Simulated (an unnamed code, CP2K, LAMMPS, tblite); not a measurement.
## Water on graphene at 300 K (101 atoms): one structure in several programs

Wanted: errors of other methods on water on graphene at 300 K (101 atoms). A plane-wave run serves as the reference.

Program: the unnamed code. Level of theory: Kohn-Sham DFT, PBE, PAW, plane waves. Results are calculated unless marked as measured.

**1. The structure**

The cell holds 101 atoms: 32 C, 23 O and 46 H. Cell: a = 9.840 Å, b = 8.522 Å, c = 19.930 Å, α = 90.0°, β = 90.0°, γ = 90.0°. It derives from C (1 layer(s) of graphene, 4 x 2 rectangular cells, a = 2.46 A). 23 H2O placed at random, at 0.997 g/cm³, on a fixed slab of 1 layer(s) of graphene, 4 x 2 rectangular cells, a = 2.46 Å, under 10 Å of vacuum; overlaps pushed apart, then 10 ps at 400 K with SPC/E water (Berendsen, Grigera and Straatsma, J. Phys. Chem. 91, 6269 (1987)); UFF radii (Rappe et al., J. Am. Chem. Soc. 114, 10024 (1992)) and scaled formal charges on the fixed solid. Snapshot after 20 ps at 300 K and fixed volume. Regions: solid, 32 atoms (32 C); liquid, 69 atoms (23 O and 46 H). Vacuum lies along c.

**2. The reference run**

The PAW files are the set soft_2.

input.yaml

```yaml
crystal:
  lattice:
    - [9.84, 0.0, 0.0]
    - [0.0, 8.52169, 0.0]
    - [0.0, 0.0, 19.92991]
  atoms:
    - { symbol: C, position: [0.0, 0.0, 0.0] }
    - { symbol: C, position: [0.125, 0.08333, 0.0] }
    - { symbol: C, position: [0.125, 0.25, 0.0] }
    - { symbol: C, position: [0.0, 0.33334, 0.0] }
    [... 91 atom lines left out ...]
    - { symbol: O, position: [0.80695, 0.85723, 0.38136] }
    - { symbol: H, position: [0.8954, 0.81551, 0.36426] }
    - { symbol: H, position: [0.77785, 0.79513, 0.42143] }
    - { symbol: O, position: [0.37558, 0.19258, 0.17289] }
    - { symbol: H, position: [0.42279, 0.10151, 0.19429] }
    - { symbol: H, position: [0.44342, 0.27652, 0.16251] }
kpoints:
  mp_grid: { grid: [1, 1, 1] }
hamiltonian:
  xc: pbe
scf:
  occupations: { method: fermi_dirac, width: 0.05 }
output:
  forces: true
  eigenvalues: true
  populations: true
```

On the command line:

```
$ dft run input.yaml --threads 4 --pin off --max-ram 8192MiB --backend cpu --events-out ev --progress --plain --runs-dir out
```

Output:

```text
[...]
Pseudopotentials: kind: paw
Pseudopotential: C, paw, valence charge 4, recommended cutoff 420 eV (normal), C.paw
Pseudopotential: O, paw, valence charge 6, recommended cutoff 420 eV (normal), O.paw
Pseudopotential: H, paw, valence charge 1, recommended cutoff 420 eV (normal), H.paw
[... 5 lines on functional and potentials left out ...]
Crystal: 101 atoms, lattice volume = 1671.191 Å³
Basis set: ecut = 420 eV, 32647 PW (Γ), exchange–correlation on 144×120×270 points (8 copies of the dense FFT grid, shifted against one another)
Bands: 257, of which v1, the nominal top of the filled ones, is band 156 counted from 1 (155 counted from 0)
Symmetry: 1 space group operations
Space group: P1 (ITA 1), of the structure as read, at distance tolerance 1.2e-4 Å
k-points: 1
[... 7 lines on functional and potentials left out ...]
Initial density: superposition of atomic densities (neutral atoms: chi_scale 0, normalization atom), corrected by the library's trained network
Initial wavefunctions: pseudopotential atomic-orbital guess
[...]
SCF iter   1: F=—  HF=-21817.789163 eV  |F-HF|=—  |Δ(HF+E_count)|=         —  Δρ=3.20e-3  dr2=1.85e-1  ethr=1.77e-3  ⟨swp⟩=6.0  Hψ=1149  notcnv=0  defer=54
preconditioner: auto → Resta (q_TF=auto, 2.063 Å⁻¹)  ε∞=2.0  [insulator: Δε(μ)=1.975 eV  Ē_g=16.043 eV  σ=0.050 eV  W_gap=1.00  n_scr=254 (ndim 8)  ℏωp=16.0 eV  f_vac=0.487  D(μ)=0.00/eV (n_scr^D=0)  ε∞_Penn≈2.0  vacuum switching on, ρ_ref=1.9e-2 e/Å³]
[...]
SCF iter   8: F=—  HF=-21817.723228 eV  |F-HF|=—  |Δ(HF+E_count)|=   1.25e-6  Δρ=3.20e-6  dr2=1.21e-7  ethr=2.51e-10  ⟨swp⟩=2.0  Hψ=307  notcnv=0  defer=95
SCF iter   9: F=-21817.723228 eV  HF=-21817.723228 eV  |F-HF|=7.15e-9  |Δ(HF+E_count)|=   2.88e-7  Δρ=8.52e-7  dr2=9.83e-9  ethr=3.21e-11  ⟨swp⟩=21.0  Hψ=1803  notcnv=0
SCF 1 converged in 9 iterations: F = -21817.723228 eV  dr2 = 9.83e-9
[...]
SCF converged after 9 iterations
Free energy (F): -21817.723228 eV
Harris-Foulkes:  -21817.723228 eV  (|F-HF|=7.15e-9)
Internal energy: -21817.723228 eV  (E = F + TS)
E sigma→0 (E₀):  -21817.723228 eV
Entropy (-TS):   -0.000000 eV (-0.000 meV/atom)
Fermi energy:    -0.484751 eV
--- Per-component energies (eV) ---
[...]
Σ components = -21817.723228   (vs F -21817.723228, Δ=0.00e0)
--- Forces (eV/Å), atoms counted from 1 ---
  atom   1  C     -0.00076708     1.17848519    -0.02851225
  atom   2  C     -0.01246562    -1.17376596    -0.04471459
  atom   3  C     -0.01543129     1.16182869    -0.00766643
  atom   4  C     -0.01586136    -1.16967984    -0.00454273
[...]
atom 101  H     -0.49236180    -0.47480197     0.15904486
  max |Σ_I F_I| component: 1.21e-4 eV/Å
--- Band table (eV) ---
  k-point 0: bands = ["-23.0872", "-22.5451", "-22.2176", "-22.1656", [... 241 levels ...], "8.2391", "8.3303", "8.3567", "8.5065", "8.5281", "8.5522", "8.6459", "8.7038", "8.7280", "8.7573", "8.8085", "8.8257"]
--- Löwdin populations: 101 sites ---
  site symbol       q [e]
     0      C      3.9581
     1      C      3.9589
     2      C      3.9619
[...]
100      H      0.6143
  spilling = 0.010903 (of n_electrons = 312.000000)
```

Run time: 19 s. Hardware: 4 threads of Arm Neoverse V1, shared host; peak memory 1.6 GiB; 70 s of CPU time.

In the SCF lines HF is the Harris–Foulkes energy and dr2 the Hartree energy of the density residual, in eV; the loop may stop once dr2 is under the threshold and the program's other checks hold. Hψ counts applications of the Hamiltonian.

Read from the output:

```
free energy                : -21817.7232 eV
free energy per atom       : -216.0171 eV/atom
SCF cycles                 : 9
r.m.s. force component     : 0.5945 eV/Å
longest force              : 1.579 eV/Å
Fermi energy               : -0.4848 eV
spilling of the projection : 0.0109
```

Length of the force by element:

| element | coordination | atoms | mean length of the force (eV/Å) | spread | least | most |
| --- | --- | --- | --- | --- | --- | --- |
| C | all | 32 | 1.17 | 0.0128 | 1.14 | 1.20 |
| H | all | 46 | 1.00 | 0.318 | 0.249 | 1.58 |
| O | all | 23 | 0.689 | 0.280 | 0.126 | 1.11 |

Löwdin charges by element (they lack the spilled electrons, 0.034 e an atom on average):

| element | coordination | atoms | mean charge (e) | spread | least | most |
| --- | --- | --- | --- | --- | --- | --- |
| C | all | 32 | 0.0409 | 0.0042 | 0.0273 | 0.0477 |
| H | all | 46 | 0.393 | 0.0129 | 0.369 | 0.428 |
| O | all | 23 | -0.695 | 0.0279 | -0.739 | -0.622 |

By region:

| region | atoms | mean length of the force (eV/Å) |
| --- | --- | --- |
| solid | 32 | 1.17 |
| liquid | 69 | 0.898 |

The levels nearest the highest filled one (over half full), pooled over k-points and spins:

| level less the highest filled one (eV) | occupation |
| --- | --- |
| -1.36 | 2 |
| -1.36 | 2 |
| -1.34 | 2 |
| -1.12 | 2 |
| -0.0048 | 2 |
| 0 | 2 |
| 1.96 | 0 |
| 1.96 | 0 |
| 2.68 | 0 |
| 2.70 | 0 |
| 2.71 | 0 |
| 2.78 | 0 |

**3. The ladder**

The programs:
- CP2K 2026.2: Gaussian basis with GTH pseudopotentials and a plane-wave density; labels give functional, basis (MOLOPT sets; SR short-range, UZH the newer set with its own potentials), grid cutoff/relative cutoff and solver (OT: orbital transformation; TRS4, TC2, SIGN: linear-scaling purification with its sparsity filter), or its built-in tight binding.
- tblite 0.8.0: extended tight binding, driven from Python.

All use the same cell and atoms; the electronic-structure runs use the same k-mesh, and an electronic temperature of 580 K (0.05 eV) where levels are smeared.

Differences are against the plane-wave reference, forces as r.m.s. over components; share is that over the reference's r.m.s. force, slope the least-squares factor from reference forces to these. Total energies of different programs have different zeros and aren't compared.

| run | Δ force, r.m.s. (meV/Å) | share (%) | slope | cores | CPU time | memory (GiB) |
| --- | --- | --- | --- | --- | --- | --- |
| reference | - | - | - | 4 | 70 s | 1.6 |
| CP2K GFN1-xTB, diagonalisation | 299 | 50.2 | 1.086 | 1 | - | - |
| CP2K PBE, DZVP-UZH, 300/50 Ry, diagonalisation (coarse) | 127 | 21.4 | 0.915 | 2 | - | - |
| CP2K PBE, DZVP-UZH, 600/50 Ry, diagonalisation | 103 | 17.4 | 0.920 | 4 | - | - |
| CP2K PBE, SZV-MOLOPT-SR, 600/50 Ry, diagonalisation (coarse) | 1448 | 244 | -0.222 | 1 | - | - |
| CP2K PBEsol, PBE potentials, DZVP-UZH, 600/50 Ry, diagonalisation | 209 | 35.2 | 0.834 | 4 | - | - |
| tblite GFN2-xTB | 261 | 43.8 | 1.046 | 1 | - | - |

Rows marked coarse were listed beforehand as settings not expected to be converged; some can still land near the reference.

CPU time is summed over cores on a shared host, where runs went side by side, so it is rough.

Mean charges by element (e), by run and scheme:

| run | scheme | C | O | H |
| --- | --- | --- | --- | --- |
| reference | Löwdin | +0.04 | -0.70 | +0.39 |
| CP2K GFN1-xTB, diagonalisation | Mulliken | 0.00 | -0.71 | +0.35 |
| CP2K PBE, DZVP-UZH, 600/50 Ry, diagonalisation | Mulliken | 0.00 | -0.61 | +0.30 |
| CP2K PBE, DZVP-UZH, 600/50 Ry, diagonalisation | Hirshfeld | 0.00 | -0.25 | +0.13 |
| CP2K PBEsol, PBE potentials, DZVP-UZH, 600/50 Ry, diagonalisation | Mulliken | 0.00 | -0.62 | +0.31 |
| CP2K PBEsol, PBE potentials, DZVP-UZH, 600/50 Ry, diagonalisation | Hirshfeld | 0.00 | -0.25 | +0.12 |
| tblite GFN2-xTB | Mulliken | 0.00 | -0.61 | +0.30 |

The reference's Löwdin charges lack the electrons that the projection spills, 0.034 e an atom on average.

Within one program, basis, potentials and functional, energies share a zero. Each run against its twin at the usual cutoff or grid and solver:

| run | twin | Δ energy (meV/atom) | Δ force, r.m.s. (meV/Å) |
| --- | --- | --- | --- |
| CP2K PBE, DZVP-UZH, 300/50 Ry, diagonalisation | DZVP-UZH, 600/50 Ry, diagonalisation | -1.03 | 59.6 |

**4. Results**

```yaml
reference_r_m_s_force_component: 0.594 eV/Å
nearest_in_forces: CP2K PBE, DZVP-UZH, 600/50 Ry, diagonalisation, 17 %
farthest_in_forces: CP2K PBE, SZV-MOLOPT-SR, 600/50 Ry, diagonalisation (coarse), 244 %
```

The PBE run in local orbitals, coarse settings apart, differs by 17 % (CP2K PBE, DZVP-UZH, 600/50 Ry, diagonalisation); basis, grid and potentials can all enter. Tight binding differs by 44 % (tblite GFN2-xTB) to 50 % (CP2K GFN1-xTB, diagonalisation); it is another model, with fitted parameters of its own, and the xTB methods hold dispersion. Rows with another functional or a dispersion term differ by 35 % (CP2K PBEsol, PBE potentials, DZVP-UZH, 600/50 Ry, diagonalisation), which mixes the change of model with differences of basis and potentials, some of them made for another functional. Runs with settings chosen to be coarse differ by 21 % (CP2K PBE, DZVP-UZH, 300/50 Ry, diagonalisation) to 244 % (CP2K PBE, SZV-MOLOPT-SR, 600/50 Ry, diagonalisation), their programs' other errors included. In CP2K PBE, DZVP-UZH, 600/50 Ry, diagonalisation the difference has nearly one length on every H (0.20 eV/Å) and points along its bond, outwards: this method prefers longer bonds, and stiff bonds to hydrogen turn a small shift into a large force. Charges hang on model, scheme and program or settings: among these rows the mean for O runs from -0.71 to -0.25 e. In the reference: no gap is quoted: the bands of a honeycomb sheet meet or nearly meet at one point of the zone, so the spacing of levels depends on whether the mesh holds it and on how the neighbours disturb the sheet. In the reference: mean Löwdin charges: C +0.04, H +0.39, O -0.70 e (they miss 1.1 % of the electrons, so they add up to more than the cell's charge). Periodic xTB results under one method name differ between programs and library versions. With short bonds to hydrogen, sets of potentials differ among themselves by several per cent in forces even at converged cutoffs, so the reference isn't exact here either. The network of contacts between molecules at the start is that of the classical potential that made the cell, and needn't be the one that DFT or experiment would give. The reference's PBE has no dispersion term, which matters for the binding between molecules or layers. One k-point is far too coarse for the carbon or group-IV sheet, and it can put spurious forces of up to about 1 eV/Å on the sheet's atoms. The electronic-structure runs sample only Γ, in a cell whose shortest periodic width is 9 Å.

[Also dropped from logs without a mark: logging warnings of Python, and SIESTA's first energy breakdown and zero terms.]

[Logs are printed without paths, hosts, clocks, repeated set-up lines and the standing remarks that a program may print on its own settings, such as how far it seeks lower states.]

[Hosts, paths, dates, database ids (printed as entryN), source tags and the programs' standing remarks are cut or masked in the printed files.]
